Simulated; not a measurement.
## Moving the knobs of a GW run on Ga2O3 (R-3c)

Aim: change settings of a G0W0 run on Ga2O3 (R-3c) and see what moves.

Main program and level: unnamed code; G0W0 on PBE, plane waves, PAW.

## (1) Set-up

It takes space group R-3c (No. 167, trigonal). Conventional cell: a = 4.997 Å, b = 4.997 Å, c = 13.451 Å, α = 90.00°, β = 90.00°, γ = 120.00°. Nearest to Ga lie 6 O at 1.93 to 2.08 Å. O has 4 Ga at 1.93 to 2.08 Å nearest. Farther neighbours and most contacts between anions are not listed.

As a file:

```cif
data_structure
_symmetry_space_group_name_H-M 'R-3c:H'
_symmetry_Int_Tables_number 167
_cell_length_a 4.9974
_cell_length_b 4.9974
_cell_length_c 13.4506
_cell_angle_alpha 90.000
_cell_angle_beta 90.000
_cell_angle_gamma 120.000
_cell_volume 290.91
loop_
_atom_site_label
_atom_site_type_symbol
_atom_site_symmetry_multiplicity
_atom_site_Wyckoff_symbol
_atom_site_fract_x
_atom_site_fract_y
_atom_site_fract_z
_atom_site_occupancy
Ga1 Ga 12 c 0.66667 0.33333 0.18892 1
O1 O 18 e 0.66667 0.03017 0.08333 1
```

The cell and positions are those that the Materials Project relaxed with its own functionals (PBE, PBE+U or r2SCAN), kept fixed. This is not the form that Ga2O3 usually takes at ambient conditions. The default PAW set here is soft_2. Its files were made with PBE.

## (2) The base run: 4×4×4 mesh, 207 empty bands, screening to 96 eV

Now the one-shot GW correction: screening in the RPA, then the self-energy of the levels asked for.

input.yaml

```yaml
crystal:
  lattice:
    - [2.4986991939, 1.4426246522, 4.4835497685]
    - [-2.4986991939, 1.4426246522, 4.4835497685]
    - [0.0, -2.8852493044, 4.4835497685]
  atoms:
    - { symbol: Ga, position: [0.85558558, 0.85558558, 0.85558558] }
    - { symbol: Ga, position: [0.64441442, 0.64441442, 0.64441442] }
    - { symbol: Ga, position: [0.14441442, 0.14441442, 0.14441442] }
    - { symbol: Ga, position: [0.35558558, 0.35558558, 0.35558558] }
    - { symbol: O, position: [0.75, 0.44683282, 0.05316718] }
    - { symbol: O, position: [0.44683282, 0.05316718, 0.75] }
    - { symbol: O, position: [0.05316718, 0.75, 0.44683282] }
    - { symbol: O, position: [0.25, 0.55316718, 0.94683282] }
    - { symbol: O, position: [0.94683282, 0.25, 0.55316718] }
    - { symbol: O, position: [0.55316718, 0.94683282, 0.25] }
kpoints:
  mp_grid: { grid: [4, 4, 4] }
hamiltonian:
  xc: pbe
scf:
  occupations: { method: fixed }
gw:
  n_empty_bands: 207
  ecut_chi: 96
  qp_bands: [v3, c3]
  qp_kpoints: band_edges
  screening: { model: contour_deformation }
```

Launch:

```bash
> dft run input.yaml --threads 3 --pin off --max-ram 92160MiB --backend cuda --events-out ev --progress --plain --runs-dir out --devices 1 --max-vram 13GiB  # rebuilt from the run's record
```

Numbers of over 12 decimals in the logs are rounded to 6 here.

What it wrote:

```text
GPUs: using 1 of 1 available (devices: 1).
Engine: dft, x86_64-unknown-linux-gnu
Pseudopotentials: kind: paw
Pseudopotential: Ga, paw, valence charge 13, recommended cutoff 420 eV (normal), Ga.paw
Pseudopotential: O, paw, valence charge 6, recommended cutoff 420 eV (normal), O.paw
Functional definition: PBE
  parameter kappa = 0.804
  parameter beta = 0.066725
  exchange = pbe_x(kappa = kappa, mu = beta*pi^2/3)
  correlation = pbe_c(beta = beta)
device memory: the entry about to start is reckoned to put 2.3 GiB on a device that reports 52.8 GiB free (of which the cap on the GPU budget leaves the run 13.0 GiB)
GPU FFT provider: cuFFT
GPU libraries: cuBLAS 13.8.2, cuFFT 12.4.0, cuSOLVER 12.3.4
Crystal: 10 atoms, lattice volume = 96.971 Å³
Basis set: ecut = 420 eV, 1899 PW (Γ)
Bands: 54, of which v1, the nominal top of the filled ones, is band 44 counted from 1 (43 counted from 0)
Symmetry: 12 space group operations
Space group: R-3c (ITA 167), of the structure as read, at distance tolerance 4.6e-5 Å
k-points: 13 of 64
Non-local potential: Ga, projectors of the file, l = 0: 2, l = 1: 2, l = 2: 3, l = 3: 1
Non-local potential: O, projectors of the file, l = 0: 2, l = 1: 2, l = 2: 1
PAW form: soft (Blöchl's): semilocal exchange-correlation on the pseudo side does not see the compensation charge
PAW one-centre angular grid: Ga, 590 points (default); XC on 64 Gauss nodes
PAW one-centre angular grid: O, 110 points (default); XC on 64 Gauss nodes
Initial density: superposition of atomic densities (neutral atoms: chi_scale 0, normalization atom), corrected by the library's trained network
Initial wavefunctions: pseudopotential atomic-orbital guess
GPU buffer pool allocated for 46656 grid points (all kernels)
GPU transforms: local potential and band sums: pruned to the plane-wave sphere, on 36×36×36
Functional: x = pbe(κ = 0.804, μ = 0.219515), c = pbe(β = 0.066725)
SCF iter   1: F=—  HF=-18539.724869 eV  |F-HF|=—  |Δ(HF+E_count)|=         —  Δρ=1.02e-3  dr2=2.21e-4  ethr=1.77e-3  ⟨swp⟩=4.9  Hψ=2185  notcnv=0  defer=103
preconditioner: auto → Resta (q_TF=auto, 2.685 Å⁻¹)  ε∞=4.8  [insulator: Δε(μ)=2.824 eV  Ē_g=18.161 eV  n_scr=26 (ndim 8)  ℏωp=35.4 eV  f_vac=0.015  ε∞_Penn≈4.8]
SCF iter   2: F=—  HF=-18539.725142 eV  |F-HF|=—  |Δ(HF+E_count)|=   2.73e-4  Δρ=5.68e-4  dr2=6.67e-5  ethr=2.51e-7  ⟨swp⟩=2.8  Hψ=1611  notcnv=0  defer=104
SCF iter   3: F=—  HF=-18539.725505 eV  |F-HF|=—  |Δ(HF+E_count)|=   3.64e-4  Δρ=2.57e-4  dr2=1.87e-5  ethr=7.58e-8  ⟨swp⟩=2.0  Hψ=1120  notcnv=0  defer=83
SCF iter   4: F=—  HF=-18539.725585 eV  |F-HF|=—  |Δ(HF+E_count)|=   7.97e-5  Δρ=3.61e-5  dr2=1.07e-6  ethr=2.12e-8  ⟨swp⟩=2.0  Hψ=1220  notcnv=0  defer=102
[...]
NSCF: frozen V_eff on 1 k-points
SCF converged after 6 iterations
Free energy (F): -18539.725587 eV
Harris-Foulkes:  -18539.725587 eV  (|F-HF|=1.34e-8)
Internal energy: -18539.725587 eV  (E = F + TS)
E sigma→0 (E₀):  -18539.725587 eV
Fermi energy:    9.108500 eV
--- Per-component energies (eV) ---
  E_band       = 7.470285
  E_kinetic    = 1524.242107
  E_local      = -8530.725543  (includes V_loc(G=0)·N_el)
  E_nonlocal   = 2024.137052
  E_hartree    = 3856.543503
  E_xc         = -713.426809
  E_vxc        = -791.904737  (∫ρ·V_xc dr)
  E_paw        = -8946.901422  (= ΣΔE_a)
  E_vpaw       = -1931.386655  (= ΣTr[D̂ρ^β])
  E_aug_tail   = 0.014649  (compensation charges beyond the density's cutoff)
  E_ewald      = -7753.609124
  E_smearing   = -0.000000  (= −TS)
  E_closure    = -0.000000  (closes the sum)
  Σ components = -18539.725587   (vs F -18539.725587, Δ=0.00e0)
--- Band table (eV; the first three rows and the last of 13) ---
  k-point 0: bands = [... 40 lower, 8.8345, 8.8345, 8.8974, 8.8974, 11.9367, 15.8182, 15.9706, 18.0316, ... 6 higher]
  k-point 1: bands = [... 40 lower, 8.5390, 8.5970, 8.9579, 9.1085, 13.5114, 15.6469, 16.4592, 17.3125, ... 6 higher]
  k-point 2: bands = [... 40 lower, 8.1715, 8.1715, 8.9972, 8.9972, 15.5381, 15.5381, 15.8705, 15.8705, ... 6 higher]
  k-point 12: bands = [... 40 lower, 8.8499, 8.8499, 8.8499, 8.8499, 14.9936, 14.9936, 17.0054, 17.0054, ... 6 higher]
--- G₀W₀: contour deformation, 6 samples at zero and on the imaginary axis and 2 off it, 64 q-points, 207 empty bands' worth ---
  eigenvalues of the whole cell's RPA ε∞ on this k-mesh (on a slab, of 1 + 4πα/V) = 4.2010, 4.3344, 4.3344; static W/v taken at q = 0 is 0.233007
  bands read: the sum over 251 bands ends inside a degenerate multiplet in 4 slots, whose members it reads at an even weight; the widest, k=12: bands 251 to 254 (counted from 1) at 1/4 each
  gw.qp_kpoints: band_edges: 13 of 13 stored k-points solved, in 1 pass; an edge of the gap read off the rows below is read off those points alone
    ik  band        ε_KS         Σx   Σc(E_QP)       V_xc       Z   E_QP_lin       E_QP  E_QP is
     0    42      8.8345   -28.1429     4.8086   -22.6203  0.7747     8.1148     8.1206  root
     0    43      8.8974   -27.0408     4.7974   -21.6108  0.7719     8.2603     8.2649  root
     0    44      8.8974   -27.0408     4.7974   -21.6108  0.7719     8.2603     8.2649  root
     0    45     11.9367   -13.4239    -3.5326   -17.9528  0.8326    12.9391    12.9330  root
     0    46     15.8182   -13.0208    -4.2642   -18.8227  0.8140    17.3789    17.3558  root
     0    47     15.9706    -9.8982    -4.3922   -15.4035  0.8273    17.0950    17.0837  root
     1    42      8.5970   -26.6823     4.7227   -21.3077  0.7722     7.9400     7.9450  root
     1    43      8.9579   -27.2555     4.8626   -21.7332  0.7715     8.2931     8.2982  root
[...]
12    44      8.8499   -27.6093     4.8156   -22.1203  0.7730     8.1713     8.1765  root
    12    45     14.9936   -13.6976    -3.9265   -18.9515  0.8140    16.3368    16.3209  root
    12    46     14.9936   -13.6976    -3.9265   -18.9515  0.8140    16.3368    16.3209  root
    12    47     17.0054   -11.5408    -4.6854   -17.6870  0.8151    18.4898    18.4662  root
```

The job ended after 26 s (1 × NVIDIA H100 80GB HBM3 (shared by 6 runs) with 3 threads of AMD EPYC 7R13 (Zen 3), shared host; peak memory 1.3 GiB).

This step gave:

| Property | Result |
| --- | --- |
| bands summed | 251 |
| RPA ε∞ on this mesh (eigenvalues) | 4.201, 4.334, 4.334 |
| plane waves in the screening matrix | 193 |
| q-points in the mesh | 64 |
| G0W0 gap on the mesh | 4.476 eV |
| k of the valence top | 0, 0, 0.25 |
| k of the conduction bottom | 0, 0, 0 |
| starting gap on the mesh | 2.828 eV |
| Z at the valence top | 0.7722 |
| Z at the conduction bottom | 0.8326 |
| least direct G0W0 gap on the computed points | 4.668 eV |

The gap on the mesh goes from 2.83 eV to 4.48 eV, a correction of +1.65 eV. Between the two edge states, bare exchange in place of the xc potential would open the gap by 10.06 eV, and correlation takes back 8.41 eV.

## (3) Variant: larger pair-density box

Changes to input.yaml since step 2:

```diff
@@ -23,4 +23,4 @@
 gw:
-  n_empty_bands: 207
-  ecut_chi: 96
+  n_empty_bands: 220
+  ecut_chi: 100
   qp_bands: [v3, c3]
@@ -28 +28,2 @@
   screening: { model: contour_deformation }
+  ecutfock_ratio: 2
```

What it wrote:

```text
GPUs: using 1 of 1 available (devices: 1).
[...]
GPU FFT provider: cuFFT
GPU libraries: cuBLAS 13.8.2, cuFFT 12.4.0, cuSOLVER 12.3.4
Crystal: 10 atoms, lattice volume = 96.971 Å³
Basis set: ecut = 420 eV, 1899 PW (Γ)
Bands: 54, of which v1, the nominal top of the filled ones, is band 44 counted from 1 (43 counted from 0)
[... 1 set-up line as in the run before ...]
[...]
k-points: 13 of 64
[...]
GPU buffer pool allocated for 46656 grid points (all kernels)
[...]
SCF iter   1: F=—  HF=-18539.724869 eV  |F-HF|=—  |Δ(HF+E_count)|=         —  Δρ=1.02e-3  dr2=2.21e-4  ethr=1.77e-3  ⟨swp⟩=4.9  Hψ=2185  notcnv=0  defer=103
[...]
SCF iter   6: F=-18539.725587 eV  HF=-18539.725587 eV  |F-HF|=1.34e-8  |Δ(HF+E_count)|=   2.74e-7  Δρ=6.10e-6  dr2=2.27e-8  ethr=1.14e-10  ⟨swp⟩=10.2  Hψ=2512  notcnv=0
SCF 1 converged in 6 iterations: F = -18539.725587 eV  dr2 = 2.27e-8
[...]
NSCF: frozen V_eff on 13 k-points
[...]
G₀W₀ screening: q 1/13
[... further progress lines ...]
[...]
SCF converged after 6 iterations
Free energy (F): -18539.725587 eV
[...]
Internal energy: -18539.725587 eV  (E = F + TS)
E sigma→0 (E₀):  -18539.725587 eV
Fermi energy:    9.108500 eV
[...]
--- Band table (eV; the first three rows and the last of 13) ---
  k-point 0: bands = [... 40 lower, 8.8345, 8.8345, 8.8974, 8.8974, 11.9367, 15.8182, 15.9706, 18.0316, ... 6 higher]
  k-point 1: bands = [... 40 lower, 8.5390, 8.5970, 8.9579, 9.1085, 13.5114, 15.6469, 16.4592, 17.3125, ... 6 higher]
  k-point 2: bands = [... 40 lower, 8.1715, 8.1715, 8.9972, 8.9972, 15.5381, 15.5381, 15.8705, 15.8705, ... 6 higher]
  k-point 12: bands = [... 40 lower, 8.8499, 8.8499, 8.8499, 8.8499, 14.9936, 14.9936, 17.0054, 17.0054, ... 6 higher]
[...]
0    42      8.8345   -28.1429     4.7919   -22.6203  0.7744     8.0978     8.1038  root
     0    43      8.8974   -27.0408     4.7768   -21.6108  0.7715     8.2394     8.2443  root
     0    44      8.8974   -27.0408     4.7768   -21.6108  0.7715     8.2394     8.2443  root
     0    45     11.9367   -13.4239    -3.5452   -17.9528  0.8322    12.9263    12.9204  root
     0    46     15.8182   -13.0208    -4.2938   -18.8227  0.8138    17.3483    17.3262  root
     0    47     15.9706    -9.8982    -4.4127   -15.4035  0.8271    17.0740    17.0632  root
     1    42      8.5970   -26.6823     4.7012   -21.3077  0.7718     7.9181     7.9235  root
     1    43      8.9579   -27.2555     4.8432   -21.7332  0.7712     8.2734     8.2788  root
[...]
12    44      8.8499   -27.6093     4.7968   -22.1203  0.7726     8.1521     8.1577  root
    12    45     14.9936   -13.6976    -3.9481   -18.9515  0.8137    16.3147    16.2994  root
    12    46     14.9936   -13.6976    -3.9481   -18.9515  0.8137    16.3147    16.2994  root
    12    47     17.0054   -11.5408    -4.7122   -17.6870  0.8149    18.4619    18.4393  root
```

Elapsed: 38 s, on 1 × NVIDIA H100 80GB HBM3 (shared by 6 runs) with 3 threads; peak memory 1.3 GiB.

The G0W0 gap on the mesh is 4.483 eV.

Against the base:

```csv
setting,base,variant
empty bands,207,220
screening cutoff (eV),96,100
ecutfock ratio,-,2
```

```csv
quantity,variant,base
starting gap on the mesh,2.828,2.828
G0W0 gap on the mesh,4.483,4.476
least direct G0W0 gap on the computed points,4.676,4.668
Z at the valence top,0.772,0.772
Z at the conduction bottom,0.832,0.833
```

## (4) Variant: all filled levels at the zone centre

Changes to input.yaml since step 3:

```diff
@@ -25,5 +25,4 @@
   ecut_chi: 100
-  qp_bands: [v3, c3]
-  qp_kpoints: band_edges
+  qp_bands: [lowest, c2]
+  qp_kpoints: [[0, 0, 0]]
   screening: { model: contour_deformation }
-  ecutfock_ratio: 2
```

What it wrote:

```text
GPUs: using 1 of 1 available (devices: 1).
[...]
GPU FFT provider: cuFFT
GPU libraries: cuBLAS 13.8.2, cuFFT 12.4.0, cuSOLVER 12.3.4
Crystal: 10 atoms, lattice volume = 96.971 Å³
Basis set: ecut = 420 eV, 1899 PW (Γ)
Bands: 54, of which v1, the nominal top of the filled ones, is band 44 counted from 1 (43 counted from 0)
[... 1 set-up line as in the run before ...]
[...]
k-points: 13 of 64
[...]
GPU buffer pool allocated for 46656 grid points (all kernels)
[...]
SCF iter   1: F=—  HF=-18539.724869 eV  |F-HF|=—  |Δ(HF+E_count)|=         —  Δρ=1.02e-3  dr2=2.21e-4  ethr=1.77e-3  ⟨swp⟩=4.9  Hψ=2185  notcnv=0  defer=103
[...]
SCF iter   6: F=-18539.725587 eV  HF=-18539.725587 eV  |F-HF|=1.34e-8  |Δ(HF+E_count)|=   2.74e-7  Δρ=6.10e-6  dr2=2.27e-8  ethr=1.14e-10  ⟨swp⟩=10.2  Hψ=2512  notcnv=0
SCF 1 converged in 6 iterations: F = -18539.725587 eV  dr2 = 2.27e-8
[...]
G₀W₀ screening: q 1/13
[... further progress lines ...]
[...]
SCF converged after 6 iterations
Free energy (F): -18539.725587 eV
[...]
Internal energy: -18539.725587 eV  (E = F + TS)
E sigma→0 (E₀):  -18539.725587 eV
Fermi energy:    9.108500 eV
[...]
--- Band table (eV; the first three rows and the last of 13) ---
  k-point 0: bands = [... 40 lower, 8.8345, 8.8345, 8.8974, 8.8974, 11.9367, 15.8182, 15.9706, 18.0316, ... 6 higher]
  k-point 1: bands = [... 40 lower, 8.5390, 8.5970, 8.9579, 9.1085, 13.5114, 15.6469, 16.4592, 17.3125, ... 6 higher]
[...]
0     5     -7.7774   -34.5576    10.1949   -22.7944  0.7164    -9.3817    -9.3457  root
     0     6     -7.7774   -34.5576    10.1949   -22.7944  0.7164    -9.3817    -9.3457  root
     0     7     -3.5597   -55.4680     9.7562   -41.9936  0.7618    -7.5037    -7.2778  root ?
     0     8     -3.5597   -55.4680     9.7562   -41.9936  0.7618    -7.5037    -7.2778  root ?
     0     9     -3.4708   -55.8171     9.7632   -42.3017  0.7639    -7.4539    -7.2230  root ?
     0    10     -3.4708   -55.8171     9.7632   -42.3017  0.7639    -7.4539    -7.2230  root ?
     0    11     -3.3978   -56.1091     9.5688   -42.7643  0.7682    -7.4151    -7.1737  root ?
     0    12     -3.3670   -55.3931     9.5171   -42.1541  0.7678    -7.3227    -7.0889  root ?
     0    13     -3.3208   -56.0366     9.5786   -42.6855  0.7685    -7.3309    -7.0932  root ?
     0    14     -3.3208   -56.0366     9.5786   -42.6855  0.7685    -7.3309    -7.0932  root ?
[...]
0    23     -2.9167   -56.0052     9.6814   -42.6020  0.7645    -6.8212    -6.6384  root ?
     0    24     -2.9167   -56.0052     9.6814   -42.6020  0.7645    -6.8212    -6.6384  root ?
     0    25     -2.3127   -55.2499     9.6008   -42.0728  0.7609    -6.0076    -5.8890  root ?
     0    26     -2.3127   -55.2499     9.6008   -42.0728  0.7609    -6.0076    -5.8890  root ?
     0    27      1.9655   -24.8456     5.6717   -18.1355  0.7125     0.9147     0.9271  root
     0    28      2.6398   -24.0802     5.5153   -17.6069  0.7081     1.6850     1.6817  root
[...]
0    43      8.8974   -27.0408     4.7768   -21.6108  0.7715     8.2394     8.2443  root
     0    44      8.8974   -27.0408     4.7768   -21.6108  0.7715     8.2394     8.2443  root
     0    45     11.9367   -13.4239    -3.5452   -17.9528  0.8322    12.9263    12.9204  root
     0    46     15.8182   -13.0208    -4.2938   -18.8227  0.8138    17.3483    17.3262  root
```

Elapsed: 14 s, on 1 × NVIDIA H100 80GB HBM3 (shared by 6 runs) with 3 threads; peak memory 1.2 GiB.

Absolute levels on the run's own zero. QP, by row, the first 40 of 46 rows:

```csv
k index,band,KS (eV),Sigma_x (eV),Sigma_c (eV),Vxc (eV),Z,QP linearised (eV),QP (eV),source,doubts
0,1,-9.808,-31.48,10.43,-19.66,0.6725,-11.22,-11.19,root,
0,2,-7.832,-36.09,10.28,-24.08,0.7156,-9.622,-9.566,root,
0,3,-7.832,-36.09,10.28,-24.08,0.7156,-9.622,-9.566,root,
0,4,-7.795,-33.68,10.17,-22.02,0.7135,-9.31,-9.277,root,
0,5,-7.777,-34.56,10.19,-22.79,0.7164,-9.382,-9.346,root,
0,6,-7.777,-34.56,10.19,-22.79,0.7164,-9.382,-9.346,root,
0,7,-3.56,-55.47,9.756,-41.99,0.7618,-7.504,-7.278,root,energies_apart
0,8,-3.56,-55.47,9.756,-41.99,0.7618,-7.504,-7.278,root,energies_apart
0,9,-3.471,-55.82,9.763,-42.3,0.7639,-7.454,-7.223,root,energies_apart
0,10,-3.471,-55.82,9.763,-42.3,0.7639,-7.454,-7.223,root,energies_apart
0,11,-3.398,-56.11,9.569,-42.76,0.7682,-7.415,-7.174,root,energies_apart
0,12,-3.367,-55.39,9.517,-42.15,0.7678,-7.323,-7.089,root,energies_apart
0,13,-3.321,-56.04,9.579,-42.69,0.7685,-7.331,-7.093,root,energies_apart
0,14,-3.321,-56.04,9.579,-42.69,0.7685,-7.331,-7.093,root,energies_apart
0,15,-3.285,-56.36,9.601,-42.96,0.7694,-7.319,-7.08,root,energies_apart
0,16,-3.285,-56.36,9.601,-42.96,0.7694,-7.319,-7.08,root,energies_apart
0,17,-3.232,-56.85,9.624,-43.4,0.769,-7.299,-7.064,root,energies_apart
0,18,-3.232,-56.85,9.624,-43.4,0.769,-7.299,-7.064,root,energies_apart
0,19,-3.163,-55.95,9.535,-42.67,0.7691,-7.129,-6.902,root,energies_apart
0,20,-3.156,-57.08,9.601,-43.64,0.7697,-7.224,-6.99,root,energies_apart
0,21,-3.156,-57.08,9.601,-43.64,0.7697,-7.224,-6.99,root,energies_apart
0,22,-3.152,-57.11,9.608,-43.67,0.7698,-7.223,-6.984,root,energies_apart
0,23,-2.917,-56.01,9.681,-42.6,0.7645,-6.821,-6.638,root,energies_apart
0,24,-2.917,-56.01,9.681,-42.6,0.7645,-6.821,-6.638,root,energies_apart
0,25,-2.313,-55.25,9.601,-42.07,0.7609,-6.008,-5.889,root,energies_apart
0,26,-2.313,-55.25,9.601,-42.07,0.7609,-6.008,-5.889,root,energies_apart
0,27,1.966,-24.85,5.672,-18.14,0.7125,0.9147,0.9271,root,
0,28,2.64,-24.08,5.515,-17.61,0.7081,1.685,1.682,root,
0,29,3.909,-24.43,5.369,-18.01,0.7255,2.836,2.858,root,
0,30,3.909,-24.43,5.369,-18.01,0.7255,2.836,2.858,root,
0,31,4.918,-24.43,5.194,-18.24,0.7407,3.889,3.915,root,
0,32,5.215,-23.96,4.782,-18.27,0.7492,4.29,4.309,root,
0,33,5.576,-25.69,5.458,-19.11,0.744,4.423,4.452,root,
0,34,5.576,-25.69,5.458,-19.11,0.744,4.423,4.452,root,
0,35,5.873,-23.92,5.282,-17.55,0.7467,4.763,4.787,root,
0,36,8.143,-27.28,4.544,-22.02,0.7761,7.423,7.429,root,
0,37,8.143,-27.28,4.544,-22.02,0.7761,7.423,7.429,root,
0,38,8.616,-27.56,5.007,-21.77,0.7691,7.827,7.835,root,
0,39,8.616,-27.56,5.007,-21.77,0.7691,7.827,7.835,root,
0,40,8.821,-26.51,4.6,-21.31,0.7728,8.218,8.222,root,
```

Against the base:

```csv
setting,base,variant
empty bands,207,220
screening cutoff (eV),96,100
levels asked,v3 to c3,lowest to c2
points asked,band edges,"[[0, 0, 0]]"
```

## (5) Outcome

```
base                                 : 4.48 eV, 26 s
larger pair-density box              : 4.48 eV, 38 s
all filled levels at the zone centre : direct gap at the listed points 4.68 eV, 14 s
```

**Reading.** Larger pair-density box: the gap moves by +0.01 eV. The variant differs from the base in empty bands, screening cutoff and ecutfock ratio together, so the change can't be laid to one of them. All filled levels at the zone centre: only the listed points were computed; the least direct gap there is 4.68 eV, with empty bands, screening cutoff, levels asked and points asked changed against the base. All runs here use a coarse mesh and modest cutoffs; they test settings and are not final values. The many-body steps are scalar-relativistic: spin-orbit coupling is not in them.

[Paths, hosts, dates, memory and timing lines, banners, echoed tables and standing remarks are left out of the program output.]

[Logs are printed without paths, hosts, clocks, repeated set-up lines and the standing remarks that a program may print on its own settings, such as how far it seeks lower states.]

[Runs of the session that timed out or met a known fault of the program may be left out.]

[Cells called generated may have been cut or substituted from an entry of the Crystallography Open Database or the Materials Project.]

[Hosts, paths, dates, database ids (printed as entryN), source tags and the programs' standing remarks are cut or masked in the printed files.]
